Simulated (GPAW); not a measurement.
Consider BaTi2As2O (P4/mmm).

```
Ba As Ti O
1.0
     4.06497    0.00000    0.00000
     0.00000    4.06497    0.00000
     0.00000    0.00000    7.36739
Ba As Ti O
1 2 2 1
Direct
  0.50000 0.50000 0.50000
  0.00000 0.00000 0.75699
  0.00000 0.00000 0.24300
  0.50000 0.00000 0.00000
  0.00000 0.50000 0.00000
  0.50000 0.50000 0.00000
```

Absorber: atom 4, with 2 O at 2.03 Å (linear, site symmetry mmm). Method: GPAW, LDA + U (Ti 3 eV), excited-electron core hole (neutral cell), 24-atom cell with 8.1 Å between holes, 3×3×3 k points, dipole transitions, Gaussian full width 0.94 eV up to 4 eV, rising linearly to 3.5 eV at 25 eV.

Q: Where do the maxima of the Ti K edge fall?

Main maxima up to 30 eV above the zero (height): 4.7 eV (0.69), 9.3 eV (1.47), 11.8 eV (1.40), 15.6 eV (1.43) and 28.3 eV (1.03). A K edge sees empty p states, which here mix into the lowest empty bands, so that weight starts at the zero. The total-energy difference is 4970.81 eV. One term is added: -22.68 eV, since the hole is spin-paired here and a spin-polarised one costs that much less in the free atom (computed apart). The photon energy is then 4948.13 eV. The tabulated edge of the element is 4966 eV. The functional leaves an error in such absolute values: in the free atom LDA prices this hole 13.2 eV below PBE (computed apart), and PBE is itself good to a few eV.

The Ti K spectrum (energy from the lowest empty level; intensity scaled to a mean of 1 over the first 20 eV; polarised curves are means over the symmetry-equivalent atoms):

```tsv
E (eV)	isotropic	ε ⊥ c	ε ∥ c
-2.0	0.00	0.00	0.00
-1.5	0.00	0.00	0.00
-1.0	0.00	0.00	0.00
-0.5	0.02	0.02	0.01
0.0	0.08	0.10	0.03
0.5	0.17	0.21	0.08
1.0	0.22	0.25	0.17
1.5	0.21	0.19	0.26
2.0	0.22	0.20	0.24
2.5	0.22	0.21	0.24
3.0	0.23	0.20	0.29
3.5	0.32	0.23	0.50
4.0	0.52	0.35	0.86
4.5	0.67	0.48	1.05
5.0	0.66	0.47	1.04
5.5	0.51	0.36	0.82
6.0	0.51	0.38	0.78
6.5	0.72	0.56	1.04
7.0	0.94	0.74	1.34
7.5	1.08	0.89	1.46
8.0	1.20	1.03	1.54
8.5	1.34	1.14	1.75
9.0	1.45	1.19	1.98
9.5	1.46	1.18	2.03
10.0	1.39	1.16	1.87
10.5	1.34	1.20	1.62
11.0	1.35	1.30	1.45
11.5	1.39	1.39	1.39
12.0	1.39	1.43	1.32
12.5	1.34	1.39	1.23
13.0	1.27	1.32	1.16
13.5	1.24	1.29	1.15
14.0	1.27	1.33	1.14
14.5	1.33	1.44	1.12
15.0	1.40	1.54	1.11
15.5	1.43	1.59	1.11
16.0	1.42	1.57	1.14
16.5	1.39	1.50	1.16
17.0	1.35	1.44	1.17
17.5	1.31	1.39	1.15
18.0	1.28	1.36	1.10
18.5	1.25	1.35	1.04
19.0	1.23	1.36	0.99
19.5	1.23	1.36	0.97
20.0	1.23	1.36	0.99
20.5	1.24	1.35	1.02
21.0	1.23	1.32	1.05
21.5	1.21	1.29	1.05
22.0	1.17	1.25	1.02
22.5	1.12	1.19	0.99
23.0	1.08	1.13	0.96
23.5	1.03	1.08	0.95
24.0	1.00	1.03	0.95
24.5	0.98	1.00	0.96
25.0	0.98	0.98	0.97
25.5	0.98	0.98	0.98
26.0	0.99	1.00	0.98
26.5	1.01	1.02	0.99
27.0	1.02	1.04	0.99
27.5	1.03	1.05	0.98
28.0	1.03	1.06	0.97
28.5	1.03	1.07	0.96
29.0	1.03	1.07	0.96
29.5	1.03	1.06	0.96
30.0	1.02	1.06	0.96
30.5	1.02	1.04	0.96
31.0	1.00	1.03	0.95
31.5	0.99	1.01	0.94
32.0	0.97	1.00	0.92
```

The unit cell's mesh shows no gap over 0.35 eV. That is right for a metallic compound; for a small-gap or correlated insulator it would be the fault of the functional or of the assumed magnetic order, and the hole would be screened too well. Quadrupole 1s→3d transitions, which feed the pre-edge, are not in the dipole spectrum. The mesh is coarse (0.29 Å⁻¹ between points), so small maxima may be mesh ripples. The structure is a computed Materials Project entry and may be a hypothetical form.

Measured cost of the runs behind these results (GPAW, LDA+U, BaTi2As2O, cutoff 500 eV), all on 4 MPI ranks of Intel Xeon 6975P-C (Granite Rapids), shared host:

| run | atoms | k-mesh | spectrum's k-mesh | empty bands | core hole | wall time |
| --- | --- | --- | --- | --- | --- | --- |
| SCF | 6 | 6×6×4 | – | – | – | 38 s |
| core-level spectrum | 24 | 3×3×3 | 3×3×3 | 331 | XCH | 10 min |

[Banner, clock and machine lines of the logs are left out without a mark of their own.]

[Logs are printed without paths, hosts, clocks, repeated set-up lines and the standing remarks that a program may print on its own settings, such as how far it seeks lower states.]

[Hosts, paths, dates, database ids (printed as entryN), source tags and the programs' standing remarks are cut or masked in the printed files.]

[Lists of maxima count a maximum above −3 eV only where it reaches 4 % of the highest in the window and stands out from its surroundings by 2 % of it (1.5 % where it reaches 55 %); shoulders and weaker maxima are passed over, and of the rest the first, up to two pre-edge ones and the few strongest are named.]
